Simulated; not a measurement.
# Collinear magnetic orders of CuF2

Does CuF2 prefer parallel or opposed moments?

Method: LDA with U = 6 eV on Cu d; plane-wave spin-polarised DFT, collinear, default PAW files, self-consistent single point.

Most raw output is cut from this account.

### Step 1. Starting point

The structure is monoclinic, space group P2_1/c (No. 14). The conventional cell has a = 3.320 Å, b = 4.540 Å, c = 5.343 Å, α = 90.00°, β = 121.44°, γ = 90.00°. Nearest to Cu lie 6 F at 1.91 to 2.31 Å. F has 3 Cu at 1.91 to 2.31 Å nearest. Farther neighbours and most contacts between anions are not listed.

### Step 2. Order 1, typed as ferro ++

The first start has every moment pointing the same way.

Input file input.yaml:

```yaml
crystal:
  lattice:
    - [3.32, 0.0, 0.0]
    - [0.0, 4.54, 0.0]
    - [-2.7868682953, 0.0, 4.5589330534]
  atoms:
    - { symbol: Cu, position: [0.0, 0.0, 0.0], spin: 1.0 }
    - { symbol: Cu, position: [0.0, 0.5, 0.5], spin: 1.0 }
    - { symbol: F, position: [0.256, 0.3, 0.3] }
    - { symbol: F, position: [0.744, 0.8, 0.2] }
    - { symbol: F, position: [0.744, 0.7, 0.7] }
    - { symbol: F, position: [0.256, 0.2, 0.8] }
magnetization:
  spin_polarized: true
kpoints:
  mp_grid: { grid: [10, 6, 6] }
hamiltonian:
  xc: lda
  hubbard:
    sites: [{ species: Cu, l: d, u_eff: 6.0 }]
    projectors: ortho-atomic
scf:
  occupations: { method: fermi_dirac, width: 0.05 }
checkpoint:
  write: ground.run
  compress: false
  write_wavefunctions: false
  write_every: 100000
```

On the command line:

```console
$ dft run input.yaml --threads 4 --pin off --max-ram 8192MiB --backend cpu --events-out ev --progress --plain --runs-dir out
```

Elapsed: 31 s, on 4 threads of Intel Xeon Platinum 8375C at 2.90GHz (Ice Lake), shared host; peak memory 1.9 GiB; 1.8 min of CPU time.

Site moment by atom:

```tsv
atom	site moment (μB)
Cu1	0.770
Cu2	0.770
F3	0.102
F4	0.102
F5	0.102
F6	0.102
```

The run ends ferromagnetic, with moments up to 0.770 μB.

### Step 3. Run 2 (antiferro q=(1/2,0,1/2) +−+−)

Wavevectors q are in fractions of the reciprocal vectors of the first cell as typed.

Opposed moments come next.

To compare like with like, the orbital state of the lowest run so far is carried over.

The cell is doubled to 12 atoms to hold this order.

Input file input.yaml:

```yaml
crystal:
  lattice:
    - [6.64, 0.0, 0.0]
    - [0.0, 4.54, 0.0]
    - [0.5331317047, 0.0, 4.5589330534]
  atoms:
    - { symbol: Cu, position: [0.0, 0.0, 0.0], spin: 1.0 }
    - { symbol: Cu, position: [0.5, 0.0, 0.0], spin: -1.0 }
    - { symbol: Cu, position: [0.75, 0.5, 0.5], spin: 1.0 }
    - { symbol: Cu, position: [0.25, 0.5, 0.5], spin: -1.0 }
    - { symbol: F, position: [0.978, 0.3, 0.3] }
    - { symbol: F, position: [0.478, 0.3, 0.3] }
    - { symbol: F, position: [0.272, 0.8, 0.2] }
    - { symbol: F, position: [0.772, 0.8, 0.2] }
    - { symbol: F, position: [0.022, 0.7, 0.7] }
    - { symbol: F, position: [0.522, 0.7, 0.7] }
    - { symbol: F, position: [0.728, 0.2, 0.8] }
    - { symbol: F, position: [0.228, 0.2, 0.8] }
magnetization:
  spin_polarized: true
kpoints:
  mp_grid: { grid: [4, 6, 6] }
hamiltonian:
  xc: lda
  hubbard:
    occupation_matrices:
      a0_more:
        matrix:
          - [0.9967, -0.0002, 0.0008, -0.0001, 0.0005]
          - [-0.0002, 0.9946, 0.0004, -0.0005, -0.0024]
          - [0.0008, 0.0004, 0.9944, -0.0014, 0.0006]
          - [-0.0001, -0.0005, -0.0014, 0.9968, 0.0]
          - [0.0005, -0.0024, 0.0006, 0.0, 0.9946]
      a0_less:
        matrix:
          - [0.9607, 0.0572, 0.1207, 0.0626, 0.0631]
          - [0.0572, 0.903, -0.1888, -0.0987, -0.1027]
          - [0.1207, -0.1888, 0.5976, -0.2065, -0.2064]
          - [0.0626, -0.0987, -0.2065, 0.8902, -0.1074]
          - [0.0631, -0.1027, -0.2064, -0.1074, 0.884]
      a1_more:
        matrix:
          - [0.9967, -0.0002, -0.0008, -0.0001, -0.0005]
          - [-0.0002, 0.9946, -0.0004, -0.0005, 0.0024]
          - [-0.0008, -0.0004, 0.9944, 0.0014, 0.0006]
          - [-0.0001, -0.0005, 0.0014, 0.9968, 0.0]
          - [-0.0005, 0.0024, 0.0006, 0.0, 0.9946]
      a1_less:
        matrix:
          - [0.9607, 0.0572, -0.1207, 0.0626, -0.0631]
          - [0.0572, 0.903, 0.1888, -0.0987, 0.1027]
          - [-0.1207, 0.1888, 0.5976, 0.2065, -0.2064]
          - [0.0626, -0.0987, 0.2065, 0.8902, 0.1074]
          - [-0.0631, 0.1027, -0.2064, 0.1074, 0.884]
    sites:
      - { site: 0, l: d, u_eff: 6.0, starting_ns: [{ spin: up, occupation_matrix: a0_more }, { spin: down, occupation_matrix: a0_less }] }
      - { site: 1, l: d, u_eff: 6.0, starting_ns: [{ spin: up, occupation_matrix: a0_less }, { spin: down, occupation_matrix: a0_more }] }
      - { site: 2, l: d, u_eff: 6.0, starting_ns: [{ spin: up, occupation_matrix: a1_more }, { spin: down, occupation_matrix: a1_less }] }
      - { site: 3, l: d, u_eff: 6.0, starting_ns: [{ spin: up, occupation_matrix: a1_less }, { spin: down, occupation_matrix: a1_more }] }
    projectors: ortho-atomic
scf:
  occupations: { method: fermi_dirac, width: 0.05 }
  lower_state_search: "off"
checkpoint:
  write: ground.run
  compress: false
  write_wavefunctions: false
  write_every: 100000
```

Elapsed: 48 s, on 4 threads; peak memory 1.3 GiB.

Site moment by atom:

```tsv
atom	site moment (μB)
Cu1	0.755
Cu2	-0.755
Cu3	0.755
Cu4	-0.755
F5	0.097
F6	-0.097
F7	-0.097
F8	0.097
F9	-0.002
F10	0.002
F11	-0.002
F12	0.002
```

The run ends antiferromagnetic, with moments up to 0.755 μB, 4.88 meV an atom below the first run in free energy.

### Step 4. Start 3: antiferro +−

A self-consistent run from these starting moments shows which magnetic state they lead to.

To compare like with like, the orbital state of the lowest run so far is carried over.

Input file input.yaml:

```yaml
crystal:
  lattice:
    - [3.32, 0.0, 0.0]
    - [0.0, 4.54, 0.0]
    - [-2.7868682953, 0.0, 4.5589330534]
  atoms:
    - { symbol: Cu, position: [0.0, 0.0, 0.0], spin: 1.0 }
    - { symbol: Cu, position: [0.0, 0.5, 0.5], spin: -1.0 }
    - { symbol: F, position: [0.256, 0.3, 0.3] }
    - { symbol: F, position: [0.744, 0.8, 0.2] }
    - { symbol: F, position: [0.744, 0.7, 0.7] }
    - { symbol: F, position: [0.256, 0.2, 0.8] }
magnetization:
  spin_polarized: true
kpoints:
  mp_grid: { grid: [10, 6, 6] }
hamiltonian:
  xc: lda
  hubbard:
    occupation_matrices:
      a0_more:
        matrix:
          - [0.9964, 0.0001, 0.0012, 0.0005, 0.0005]
          - [0.0001, 0.9938, 0.0001, -0.001, -0.0029]
          - [0.0012, 0.0001, 0.9936, -0.002, 0.0009]
          - [0.0005, -0.001, -0.002, 0.9959, -0.0001]
          - [0.0005, -0.0029, 0.0009, -0.0001, 0.9939]
      a0_less:
        matrix:
          - [0.96, 0.0589, 0.121, 0.064, 0.0628]
          - [0.0589, 0.9008, -0.1902, -0.1018, -0.102]
          - [0.121, -0.1902, 0.6062, -0.2074, -0.2008]
          - [0.064, -0.1018, -0.2074, 0.8876, -0.107]
          - [0.0628, -0.102, -0.2008, -0.107, 0.8893]
      a1_more:
        matrix:
          - [0.9964, 0.0001, -0.0012, 0.0005, -0.0005]
          - [0.0001, 0.9938, -0.0001, -0.001, 0.0029]
          - [-0.0012, -0.0001, 0.9936, 0.002, 0.0009]
          - [0.0005, -0.001, 0.002, 0.9959, 0.0001]
          - [-0.0005, 0.0029, 0.0009, 0.0001, 0.9939]
      a1_less:
        matrix:
          - [0.96, 0.0589, -0.121, 0.064, -0.0628]
          - [0.0589, 0.9008, 0.1902, -0.1018, 0.102]
          - [-0.121, 0.1902, 0.6062, 0.2074, -0.2008]
          - [0.064, -0.1018, 0.2074, 0.8876, 0.107]
          - [-0.0628, 0.102, -0.2008, 0.107, 0.8893]
    sites:
      - { site: 0, l: d, u_eff: 6.0, starting_ns: [{ spin: up, occupation_matrix: a0_more }, { spin: down, occupation_matrix: a0_less }] }
      - { site: 1, l: d, u_eff: 6.0, starting_ns: [{ spin: up, occupation_matrix: a1_less }, { spin: down, occupation_matrix: a1_more }] }
    projectors: ortho-atomic
scf:
  occupations: { method: fermi_dirac, width: 0.05 }
  lower_state_search: "off"
checkpoint:
  write: ground.run
  compress: false
  write_wavefunctions: false
  write_every: 100000
```

The job ended after 34 s (4 threads; peak memory 1.1 GiB).

Site moment by atom:

```tsv
atom	site moment (μB)
Cu1	0.745
Cu2	-0.745
F3	0.001
F4	-0.001
F5	0.001
F6	-0.001
```

The run ends antiferromagnetic, with moments up to 0.745 μB, 8.99 meV an atom below the first run in free energy.

### Step 5. Run 4 (antiferro q=(0,1/2,0) +−+−)

To compare like with like, the orbital state of the lowest run so far is carried over.

The cell is doubled to 12 atoms to hold this order.

Input file input.yaml:

```yaml
crystal:
  lattice:
    - [3.32, 0.0, 0.0]
    - [0.0, 9.08, 0.0]
    - [-2.7868682953, 0.0, 4.5589330534]
  atoms:
    - { symbol: Cu, position: [0.0, 0.0, 0.0], spin: 1.0 }
    - { symbol: Cu, position: [0.0, 0.5, 0.0], spin: -1.0 }
    - { symbol: Cu, position: [0.0, 0.25, 0.5], spin: 1.0 }
    - { symbol: Cu, position: [0.0, 0.75, 0.5], spin: -1.0 }
    - { symbol: F, position: [0.256, 0.15, 0.3] }
    - { symbol: F, position: [0.256, 0.65, 0.3] }
    - { symbol: F, position: [0.744, 0.4, 0.2] }
    - { symbol: F, position: [0.744, 0.9, 0.2] }
    - { symbol: F, position: [0.744, 0.35, 0.7] }
    - { symbol: F, position: [0.744, 0.85, 0.7] }
    - { symbol: F, position: [0.256, 0.1, 0.8] }
    - { symbol: F, position: [0.256, 0.6, 0.8] }
magnetization:
  spin_polarized: true
kpoints:
  mp_grid: { grid: [10, 3, 6] }
hamiltonian:
  xc: lda
  hubbard:
    occupation_matrices:
      a0_more:
        matrix:
          - [0.9961, 0.0003, 0.0015, 0.0009, 0.0006]
          - [0.0003, 0.9934, -0.0005, -0.0013, -0.0029]
          - [0.0015, -0.0005, 0.9931, -0.0024, 0.0009]
          - [0.0009, -0.0013, -0.0024, 0.9952, -0.0003]
          - [0.0006, -0.0029, 0.0009, -0.0003, 0.9938]
      a0_less:
        matrix:
          - [0.959, 0.0604, 0.1218, 0.0657, 0.0622]
          - [0.0604, 0.8985, -0.1911, -0.1045, -0.1009]
          - [0.1218, -0.1911, 0.6119, -0.209, -0.1946]
          - [0.0657, -0.1045, -0.209, 0.8846, -0.106]
          - [0.0622, -0.1009, -0.1946, -0.106, 0.8948]
      a1_more:
        matrix:
          - [0.9961, 0.0003, -0.0015, 0.0009, -0.0006]
          - [0.0003, 0.9934, 0.0005, -0.0013, 0.0029]
          - [-0.0015, 0.0005, 0.9931, 0.0024, 0.0009]
          - [0.0009, -0.0013, 0.0024, 0.9952, 0.0003]
          - [-0.0006, 0.0029, 0.0009, 0.0003, 0.9938]
      a1_less:
        matrix:
          - [0.959, 0.0604, -0.1218, 0.0657, -0.0622]
          - [0.0604, 0.8985, 0.1911, -0.1045, 0.1009]
          - [-0.1218, 0.1911, 0.6119, 0.209, -0.1946]
          - [0.0657, -0.1045, 0.209, 0.8846, 0.106]
          - [-0.0622, 0.1009, -0.1946, 0.106, 0.8948]
    sites:
      - { site: 0, l: d, u_eff: 6.0, starting_ns: [{ spin: up, occupation_matrix: a0_more }, { spin: down, occupation_matrix: a0_less }] }
      - { site: 1, l: d, u_eff: 6.0, starting_ns: [{ spin: up, occupation_matrix: a0_less }, { spin: down, occupation_matrix: a0_more }] }
      - { site: 2, l: d, u_eff: 6.0, starting_ns: [{ spin: up, occupation_matrix: a1_more }, { spin: down, occupation_matrix: a1_less }] }
      - { site: 3, l: d, u_eff: 6.0, starting_ns: [{ spin: up, occupation_matrix: a1_less }, { spin: down, occupation_matrix: a1_more }] }
    projectors: ortho-atomic
scf:
  occupations: { method: fermi_dirac, width: 0.05 }
  lower_state_search: "off"
checkpoint:
  write: ground.run
  compress: false
  write_wavefunctions: false
  write_every: 100000
```

The job ended after 26 s (4 threads; peak memory 1.2 GiB).

The run ends antiferromagnetic, with moments up to 0.755 μB, 5.39 meV an atom below the first run in free energy.

### Step 6. Run 5 (antiferro q=(1/2,0,1/2) +−+−)

The same order again, its shells started from the orbital state of the lowest run.

input.yaml, the sections that differ from step 5:

```yaml
crystal:
  lattice:
    - [6.64, 0.0, 0.0]
    - [0.0, 4.54, 0.0]
    - [0.5331317047, 0.0, 4.5589330534]
  atoms:
    - { symbol: Cu, position: [0.0, 0.0, 0.0], spin: 1.0 }
    - { symbol: Cu, position: [0.5, 0.0, 0.0], spin: -1.0 }
    - { symbol: Cu, position: [0.75, 0.5, 0.5], spin: 1.0 }
    - { symbol: Cu, position: [0.25, 0.5, 0.5], spin: -1.0 }
    - { symbol: F, position: [0.978, 0.3, 0.3] }
    - { symbol: F, position: [0.478, 0.3, 0.3] }
    - { symbol: F, position: [0.272, 0.8, 0.2] }
    - { symbol: F, position: [0.772, 0.8, 0.2] }
    - { symbol: F, position: [0.022, 0.7, 0.7] }
    - { symbol: F, position: [0.522, 0.7, 0.7] }
    - { symbol: F, position: [0.728, 0.2, 0.8] }
    - { symbol: F, position: [0.228, 0.2, 0.8] }
kpoints:
  mp_grid: { grid: [4, 6, 6] }
# magnetization, hamiltonian, scf, checkpoint: as in step 5
```

Run time: 71 s. Hardware: 4 threads; peak memory 1.3 GiB; 4.3 min of CPU time.

The run ends antiferromagnetic, with moments up to 0.755 μB, 4.88 meV an atom below the first run in free energy.

It ends on the same state as the earlier run of this order.

### Step 7. Order 6, typed as ferro ++

An open shell under U can end in several orbital states, so this order is run again from the occupation matrices of the lowest run so far.

Input file input.yaml:

```yaml
crystal:
  lattice:
    - [3.32, 0.0, 0.0]
    - [0.0, 4.54, 0.0]
    - [-2.7868682953, 0.0, 4.5589330534]
  atoms:
    - { symbol: Cu, position: [0.0, 0.0, 0.0], spin: 1.0 }
    - { symbol: Cu, position: [0.0, 0.5, 0.5], spin: 1.0 }
    - { symbol: F, position: [0.256, 0.3, 0.3] }
    - { symbol: F, position: [0.744, 0.8, 0.2] }
    - { symbol: F, position: [0.744, 0.7, 0.7] }
    - { symbol: F, position: [0.256, 0.2, 0.8] }
magnetization:
  spin_polarized: true
kpoints:
  mp_grid: { grid: [10, 6, 6] }
hamiltonian:
  xc: lda
  hubbard:
    occupation_matrices:
      a0_more:
        matrix:
          - [0.9961, 0.0003, 0.0015, 0.0009, 0.0006]
          - [0.0003, 0.9934, -0.0005, -0.0013, -0.0029]
          - [0.0015, -0.0005, 0.9931, -0.0024, 0.0009]
          - [0.0009, -0.0013, -0.0024, 0.9952, -0.0003]
          - [0.0006, -0.0029, 0.0009, -0.0003, 0.9938]
      a0_less:
        matrix:
          - [0.959, 0.0604, 0.1218, 0.0657, 0.0622]
          - [0.0604, 0.8985, -0.1911, -0.1045, -0.1009]
          - [0.1218, -0.1911, 0.6119, -0.209, -0.1946]
          - [0.0657, -0.1045, -0.209, 0.8846, -0.106]
          - [0.0622, -0.1009, -0.1946, -0.106, 0.8948]
      a1_more:
        matrix:
          - [0.9961, 0.0003, -0.0015, 0.0009, -0.0006]
          - [0.0003, 0.9934, 0.0005, -0.0013, 0.0029]
          - [-0.0015, 0.0005, 0.9931, 0.0024, 0.0009]
          - [0.0009, -0.0013, 0.0024, 0.9952, 0.0003]
          - [-0.0006, 0.0029, 0.0009, 0.0003, 0.9938]
      a1_less:
        matrix:
          - [0.959, 0.0604, -0.1218, 0.0657, -0.0622]
          - [0.0604, 0.8985, 0.1911, -0.1045, 0.1009]
          - [-0.1218, 0.1911, 0.6119, 0.209, -0.1946]
          - [0.0657, -0.1045, 0.209, 0.8846, 0.106]
          - [-0.0622, 0.1009, -0.1946, 0.106, 0.8948]
    sites:
      - { site: 0, l: d, u_eff: 6.0, starting_ns: [{ spin: up, occupation_matrix: a0_more }, { spin: down, occupation_matrix: a0_less }] }
      - { site: 1, l: d, u_eff: 6.0, starting_ns: [{ spin: up, occupation_matrix: a1_more }, { spin: down, occupation_matrix: a1_less }] }
    projectors: ortho-atomic
scf:
  occupations: { method: fermi_dirac, width: 0.05 }
  lower_state_search: "off"
checkpoint:
  write: ground.run
  compress: false
  write_wavefunctions: false
  write_every: 100000
```

Wall time 17 s (4 threads); peak memory 0.83 GiB; 63 s of CPU time.

The run ends ferromagnetic, with moments up to 0.770 μB.

It ends on the same state as the earlier run of this order.

### Step 8. The states side by side

Lowest of the starts tried; no proof of the ground state. Ranking, by row:

```tsv
typed order	final state	order kept	energy over the lowest (meV an atom)	energy (meV a magnetic atom)	largest moment (μB)	net moment (μB a cell)	atoms
antiferro +-	antiferromagnetic	yes	0	0	0.745	0	6
antiferro q=(0,1/2,0) +-+-	antiferromagnetic	yes	3.607	10.82	0.755	0	12
antiferro q=(1/2,0,1/2) +-+-	antiferromagnetic	yes	4.112	12.34	0.755	0	12
ferro ++	ferromagnetic	yes	8.993	26.98	0.77	2	6
```

### Step 9. Check by the couplings

Couplings from a run on the lowest state (constrained moments), for some of the shells:

```tsv
pair	distance (Å)	mean J (meV)	range within the shell (meV)
Cu–Cu	3.32	0.140	0
Cu–Cu	3.51	-3.20	0
Cu–Cu	3.75	0.152	0
Cu–Cu	4.54	0.0963	0
Cu–Cu	4.59	0.00139	0
Cu–Cu	5.34	-0.0400	0
Cu–Cu	5.62	-0.0889	0.18
Cu–Cu	5.71	0.0126	0
Cu–Cu	6.46	-0.201	0.40
```

With E = −Σ J e·e over ordered pairs, summed pair by pair out to 11.63 Å, the orders cost (meV a magnetic atom):

```tsv
typed order	self-consistent	from the couplings
antiferro +-	0.0	0.0
antiferro q=(0,1/2,0) +-+-	10.8	10.7
antiferro q=(1/2,0,1/2) +-+-	12.3	12.3
ferro ++	27.0	24.4
```

### Step 10. Outcome

| Quantity | Value |
| --- | --- |
| lowest state found | antiferromagnetic (typed antiferro +−) |
| largest site moment in that state | 0.745 μB |
| net moment a cell in that state | 0 μB |
| next state | antiferromagnetic, 10.8 meV a magnetic atom higher |

**Reading.** Of the runs that finished, the antiferromagnetic state from the start «antiferro +−» lies lowest, with moments up to 0.745 μB, 11 meV a magnetic atom below the next, another antiferromagnetic state. The moments on Cu change by no more than 4 % between the orders, so they keep their size. A coupling run on the lowest state with moments reads a negative rotation (-6.2 meV a cell at q = (-0.50, 0.00, 0.00) of its cell, a point of a coarse mesh), so another order, collinear or not, may lie lower; for orders in the ranking the self-consistent energies outweigh this reading. The couplings rank the orders as the self-consistent runs do; the largest miss is 2.63 meV, on an order at 27.0 meV.

**Limits.** The k meshes of the cells are not all equivalent, which blurs small differences. Only the starts of this study were tried; further patterns, canted and longer-period orders are not in the ranking. The cell is a database entry; whether it is the phase that this substance takes at low temperature was not checked, so the results belong to this structure alone. The program's own search for lower states was off in the run that this rests on.

[Logs and program files are shortened in this print: banners, set-up blocks, solver, clock and traceback lines can be left out without a mark of their own.]

[Logs are printed without paths, hosts, clocks, repeated set-up lines and the standing remarks that a program may print on its own settings, such as how far it seeks lower states.]

[Hosts, paths, dates, database ids (printed as entryN), source tags and the programs' standing remarks are cut or masked in the printed files.]

[Where a cell is said to come from a database of computed structures, the database is the Materials Project.]
